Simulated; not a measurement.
# SiC (P6_3mc): C_Si-V_C (Si site 2) axial, q = 0, part 2 of 2

Aim: the structure, spin and electronic states of C_Si-V_C (Si site 2) axial in SiC (P6_3mc) with charge 0. The model is a cell of 96 host atoms with 1 site emptied and 1 C put on a site of the host.

Plane-wave PAW DFT, PBE; relaxation and single points of a defect supercell.

So far. Step 2 (Relaxation, PBE): Among the atoms that came to bonding distance: C65–C80 1.58 Å (from 1.90); C88–C80 1.58 Å (from 1.90); C90–C80 1.58 Å (from 1.90).

### Step 3. Levels and charges at this geometry

Level of this step: plane-wave PAW DFT, PBE; single point of a neutral defect supercell on the structure relaxed with PBE.

This run also reports how far each state near the gap is spread.

Contents of q0.point/input.yaml:

```yaml
crystal:
  checkpoint: "../q0.relax_smeared.run"
  host: checkpoint
basis:
  ecutwfc: 420
  xc_grid: 2
hamiltonian:
  xc: pbe
kpoints:
  mp_grid: { grid: [1, 1, 1] }
scf:
  occupations: { method: fermi_dirac, width: 0.01 }
  max_iter: 60
output:
  forces: true
  eigenvalues: true
  charged_corrections:
    epsilon: [7.02, 7.02, 7.32]
    static_epsilon: [10.34, 10.34, 11.03]
    defect_position: [0.666667, 0.5, 0.843921]
  eigenstates: { localisation: true }
  populations: true
  band_densities: [{ bands: [v1, v1] }, { bands: [c1, c1] }]
  write_density: true
  write_potential: true
  volumetric_format: npy
checkpoint:
  read: "../q0.relax_smeared.run"
  write: "../q0.point.run"
  compress: false
  write_wavefunctions: false
  write_every: 100000
```

Command:

```console
> dft run input.yaml --threads 4 --pin off --max-ram 9420MiB --backend cpu --events-out ev --progress --plain --runs-dir out
```

Numbers of over 12 decimals in the logs are rounded to 6 here.

Output:

```text
[...]
crystal.checkpoint: the structure is that of <dir>, a `relax` run, at its step 7: its result, under pbe at a charge of 0 e; 95 atoms read, 0 with a starting moment; crystal.structure_sha256 for this input is
[...]
Crystal: 95 atoms, lattice volume = 1007.783 Å³
Basis set: ecut = 420 eV, 19671 PW (Γ), exchange–correlation on 144×144×144 points (8 copies of the dense FFT grid, shifted against one another)
Bands: 285, of which v1, the nominal top of the filled ones, is band 190 counted from 1 (189 counted from 0)
Symmetry: 1 space group operations
[...]
k-points: 1
[...]
Stability of the state it starts from, as read at its close in the unpolarized treatment: not read negative (Ritz values of 1 − χ₀K, real part plus size of imaginary part, from 1.1 to 1.6, by its mixing steps under no symmetry)
[...]
SCF iter   1: F=—  HF=-41940.656964 eV  |F-HF|=—  |Δ(HF+E_count)|=         —  Δρ=1.41e-7  dr2=2.52e-10  ethr=1.00e-12  ⟨swp⟩=4.0  Hψ=671  notcnv=0
[...]
SCF iter   2: F=-41940.656964 eV  HF=-41940.656964 eV  |F-HF|=4.37e-11  |Δ(HF+E_count)|=  3.64e-11  Δρ=7.81e-8  dr2=8.37e-11  ethr=1.00e-12  ⟨swp⟩=6.0  Hψ=1192  notcnv=0
SCF 1 converged in 2 iterations: F = -41940.656964 eV  dr2 = 8.37e-11
[...]
SCF converged after 2 iterations
Free energy (F): -41940.656964 eV
[...]
Internal energy: -41940.656964 eV  (E = F + TS)
E sigma→0 (E₀):  -41940.656964 eV
Fermi energy:    10.973969 eV
[...]
--- Forces (eV/Å), atoms counted from 1 ---
  atom   1  Si     0.00179656    -0.00021680    -0.00100688
  atom   2  Si    -0.00196633     0.00207082    -0.00049022
  [... 28 atoms left out ...]
  atom  31  Si    -0.00023956     0.00264412    -0.00003147
  [... 27 atoms left out ...]
  atom  59  Si    -0.00009343    -0.00125996     0.00192724
  [... 5 atoms left out ...]
  atom  65  C      0.00700953    -0.00424201     0.00031692
  [... 13 atoms left out ...]
  atom  79  Si    -0.00259753    -0.00131592     0.00046166
  atom  80  C     -0.00219165     0.00358690    -0.00743964
  atom  81  Si     0.00018641     0.00181338    -0.00039269
  atom  82  Si     0.00306794     0.00060669     0.00297873
  [... 1 atom left out ...]
  atom  84  Si    -0.00039617     0.00461850     0.00152381
  [... 3 atoms left out ...]
  atom  88  C     -0.00586134    -0.00362178     0.00127492
  [... 1 atom left out ...]
  atom  90  C     -0.00028819     0.00507833     0.00114897
  [... 5 atoms left out ...]
  max |Σ_I F_I| component: 1.52e-5 eV/Å
--- Band table (eV) ---
[...]
--- Löwdin populations: 95 sites ---
  site symbol       q [e]
     0     Si      2.9419
     1     Si      2.9420
  [... 28 atoms left out ...]
    30     Si      2.9854
  [... 27 atoms left out ...]
    58     Si      3.1487
  [... 5 atoms left out ...]
    64      C      4.6796
  [... 13 atoms left out ...]
    78     Si      2.9855
    79      C      4.1115
    80     Si      2.9855
    81     Si      3.1482
  [... 1 atom left out ...]
    83     Si      3.1493
  [... 3 atoms left out ...]
    87      C      4.6797
  [... 1 atom left out ...]
    89      C      4.6797
  [... 5 atoms left out ...]
  spilling = 0.009907 (of n_electrons = 380.000000)
--- Band densities, each state counted as filled ---
  window                                       electrons  max residual (eV)  cut levels
  bands: [v1, v1]                               2.000000            9.2e-10           0
  bands: [c1, c1]                               2.000000             1.4e-6           0
```

Elapsed: 12 s, on 4 threads of Arm Neoverse N1, shared host; peak memory 1.1 GiB; 43 s of CPU time.

From eigenstates.tsv, first k-point; energies on the run's zero. The participation number counts the atoms that a state is spread over, of 95; bands count from 0.

```
spin  band  energy (eV)  occupation  participation  largest share on  share
both   184        8.578        2.00           45.4               C18   0.05
both   185        8.578        2.00           45.4               C40   0.05
both   186        8.956        2.00           61.8               C80   0.02
both   187        9.098        2.00           55.1               C93   0.03
both   188        9.098        2.00           55.1               C67   0.03
both   189       10.708        2.00           14.5               C80   0.23
both   190       11.246        0.00           19.1              Si82   0.16
both   191       11.248        0.00           19.2              Si84   0.16
both   192       11.553        0.00           59.0              Si76   0.03
both   193       11.563        0.00           40.1              Si82   0.11
both   194       11.563        0.00           40.3              Si84   0.09
```

Under PBE at the zone centre alone, the highest filled state is spread over 14 of 95 atoms, and the lowest empty one, 0.54 eV above it, is spread over 19 of 95 atoms.

Löwdin populations of the atoms near the centre, and their excess over far atoms of the same element, which can also hold differences between inequivalent host sites (the log counts sites from 0):

```
atom  distance from the centre (Å)  electrons  excess
 C80                          1.53      4.111  -0.865
 C90                          2.23      4.680  -0.297
 C88                          2.24      4.680  -0.297
 C65                          2.24      4.680  -0.297
Si84                          2.42      3.149   0.198
Si82                          2.43      3.148   0.197
Si59                          2.43      3.149   0.198
Si81                          3.16      2.985   0.034
```

Smooth density of the highest filled band in the ac plane at fractional y = 0.500, through the centre, with atoms of Si and C within 0.45 Å of it.

Ten steps, logarithmic in the rise over the least value, from '_' (0.00 Å⁻³) to '@' (0.44 Å⁻³), each cell a mean:
```
____________________________________________________________
____________________________________________________________
________________________________________..__________________
________________....::::::::..______::::--::....____________
______________....::----------..__..--++++==--..____________
....__________..::::--========--__::++##%%**==::__________..
::::____________..::::--------==....==%%@@**--..________..::
....________________......__::==--__==%%@@**--__________....
__________________________::==**==::**@@@@%%++..____________
________________________..--++++::::++####**==::____________
__________________....__..--==--..::==++++++--..____________
________________..----::..__......::--====--::..____________
__________________--++==::..______..::::::::..______........
....____________..::----::______________________..........::
....__________..::--::________________________....______....
..____________..::::..______________________......________..
________________......______________________......__________
__________________________......____________________________
____________________________..::____________________________
....________________________....________________________....
::..______________________..::..__________________________..
________________________........____________________________
________________________......____............________....__
________________________....______............________....__
```
Columns run along a (10.7 Å), rows up along c (10.1 Å). Atoms in or near the plane, at fractional coordinates: Si at (0.00, 0.50), Si at (0.33, 0.25), Si at (0.17, 0.75), Si at (0.00, 0.00), C at (0.00, 0.19), C at (0.00, 0.69), C at (0.33, 0.44), C at (0.17, 0.94), Si at (0.50, 0.50), Si at (0.83, 0.25), C at (0.67, 0.69), Si at (0.50, 0.01), C at (0.50, 0.19), C at (0.52, 0.69) and more.

Smooth density of the lowest empty band in the ac plane at fractional y = 0.500, through the centre, with atoms of Si and C within 0.45 Å of it.

Ten steps, logarithmic in the rise over the least value, from '_' (0.00 Å⁻³) to '@' (0.14 Å⁻³), each cell a mean:
```
..________::::......--==++==--**@@@@%%++::**##%%##++--__....
....______....______..----::::**%%%%##==..++****++--....::::
..____________________::::....==****++::__--====--..__..::::
______________________......__..----::..__..::::..____......
______________________....______....________________......__
____________________________________________________......__
__________________________..--::____..........______________
______........____________::++==......::..::..______________
______..::::....__________::====..________________________..
______..::::::::..__________....____________________________
______..::::::::::..________________________________________
______....::::::::::____....______..____________..::..______
____________......::....::::..__________________..--..______
________________..::----....__________________::--==..______
______......::::------..______________________::====::______
____..::::----------....::::::________________..::::..______
__..::--------==--::..==++==::____..____________....________
__..::------------....==++++--..----::______....____________
__..::::::::::::::....--==----==**++--__________..::..______
____................____....==####++::________::--==--::____
______________........::--==++**++--..____..--==++++==--..__
______________....::--====++==--==++==::__==********++--::__
__..________....::::--==++++====##%%##==..++##%%##**++--::__
__________..::::::::--++++++--++@@@@%%++::**%%%%%%**==::____
```
Columns run along a (10.7 Å), rows up along c (10.1 Å). Atoms in or near the plane, at fractional coordinates: Si at (0.00, 0.50), Si at (0.33, 0.25), Si at (0.17, 0.75), Si at (0.00, 0.00), C at (0.00, 0.19), C at (0.00, 0.69), C at (0.33, 0.44), C at (0.17, 0.94), Si at (0.50, 0.50), Si at (0.83, 0.25), C at (0.67, 0.69), Si at (0.50, 0.01), C at (0.50, 0.19), C at (0.52, 0.69) and more.

Electrostatic potential energy in the ac plane at fractional y = 0.500, through the centre, with atoms of Si and C within 0.45 Å of it. With pseudopotentials it is smooth inside the atoms' cores, unlike the true potential.

Values in eV, 13 rows by 16 columns, each cell a mean:
```
-30  -3 -42 -24  10  12   7 -19 -27   2  13  13  12  12   7 -21
  8   8 -11  -3  11  13  12   9   9  12  13  13  13  13  12   9
 10   1 -30 -21   7  12  11  11  11  12  11  12  13  12  11  11
-29  -5 -41 -30   6  12  11  -4 -36  -6 -35 -18  11  12  10 -17
-23   6   3   5  11  13  12  -1 -29  -2 -20  -8  11  13  11 -12
-18   4  11  11  12  12   9 -10 -19   3  11  12  12  12   9 -11
-46  -4  11  11   3 -21  -2 -33 -48  -6  11  11   3 -20  -2 -36
 -6   8  12  12  -4 -41  -4  -1  -6   7  12  12  -4 -42  -5  -1
 11  12  12  11   2 -10   3  11  11  12  12  11   2 -11   3  11
 -3  10  11   8 -21 -52 -18   0  -4  10  11   9 -20 -52 -19   0
-43   6  12  11  -2 -20  -2 -27 -43   6  12  11  -2 -19  -2 -27
 -4   9  13  12  11   9   9  -1  -5   9  13  12  11  10  10   0
-42  -3   6   8  11  11   4 -34 -44  -3  12  12  11  11   5 -32
```
Columns run along a (10.7 Å; values clipped at the 3rd and 97th percentile), rows up along c (10.1 Å). Atoms in or near the plane, at fractional coordinates: Si at (0.00, 0.50), Si at (0.33, 0.25), Si at (0.17, 0.75), Si at (0.00, 0.00), C at (0.00, 0.19), C at (0.00, 0.69), C at (0.33, 0.44), C at (0.17, 0.94), Si at (0.50, 0.50), Si at (0.83, 0.25), C at (0.67, 0.69), Si at (0.50, 0.01), C at (0.50, 0.19), C at (0.52, 0.69) and more.

From the caveats of place-levels on the PBE run of this state at the zone centre alone, each cut to its opening words:

- charge 0: its only k-point is the zone centre, where a defect's energies can be off by tenths of an eV or more
- charge 0: the far atoms show a dipole or second moment of the defect's charge, for which the correction takes or leaves out 0.136 eV: further moments aren't read, and [...]
- charge 0: its displacements don't fall off away from the defect: farther atoms stand 0.012 Å off the host's places

### Step 4. Results

```yaml
charge: 0
total_moment: none, the run has no spin polarisation
energy_gained_in_the_first_finished_relaxation_of_this_state_as_set_up: 4.65 eV, from the randomly displaced start
largest_displacement_from_the_ideal_sites: 0.58 Å
atoms_nearest_to_the_centre: C 1.53, C 2.23, C 2.24, C 2.24, Si 2.42, Si 2.43, Si 2.43 Å
highest_filled_state_at_the_first_k_point: spread over 14 of 95 atoms
lowest_empty_state_at_the_first_k_point: 0.54 eV above it, spread over 19 of 95 atoms
```

At charge 0 the cell relaxes by 4.65 eV from its start (a figure that depends in part on that start) in its first finished relaxation; after the last one (PBE) atoms stand up to 0.58 Å from the ideal sites; at the first k-point the highest filled state is spread over 14 of 95 atoms and the lowest empty one lies 0.54 eV above it. place-levels (PBE) holds charge 0 at 0 μB (lowest) and 2 μB (0.07 eV over the lowest), and puts (+1/0) at 1.64 eV above the valence top, with a gap of 2.22 eV. The energy fell by 4.648 eV from the randomly displaced start; against the sites as typed, C80 ends farthest off, by 0.58 Å, once the mean shift is taken out. What this leaves open: sampling at the zone centre alone can move energies of charged and open-shell states by tenths of an eV or more in cells of this size; PBE makes the gap too small and tends to spread out bound carriers.

[Logs are printed without paths, hosts, clocks, repeated set-up lines and the standing remarks that a program may print on its own settings, such as how far it seeks lower states.]

[Hosts, paths, dates, database ids (printed as entryN), source tags and the programs' standing remarks are cut or masked in the printed files.]

[A defect's name tells the site on which it was built; relaxed atoms can leave that site.]

[For some hosts the program warned that the k-mesh of the response run may be too coarse for force constants and the static dielectric constant; such warnings are not shown here.]
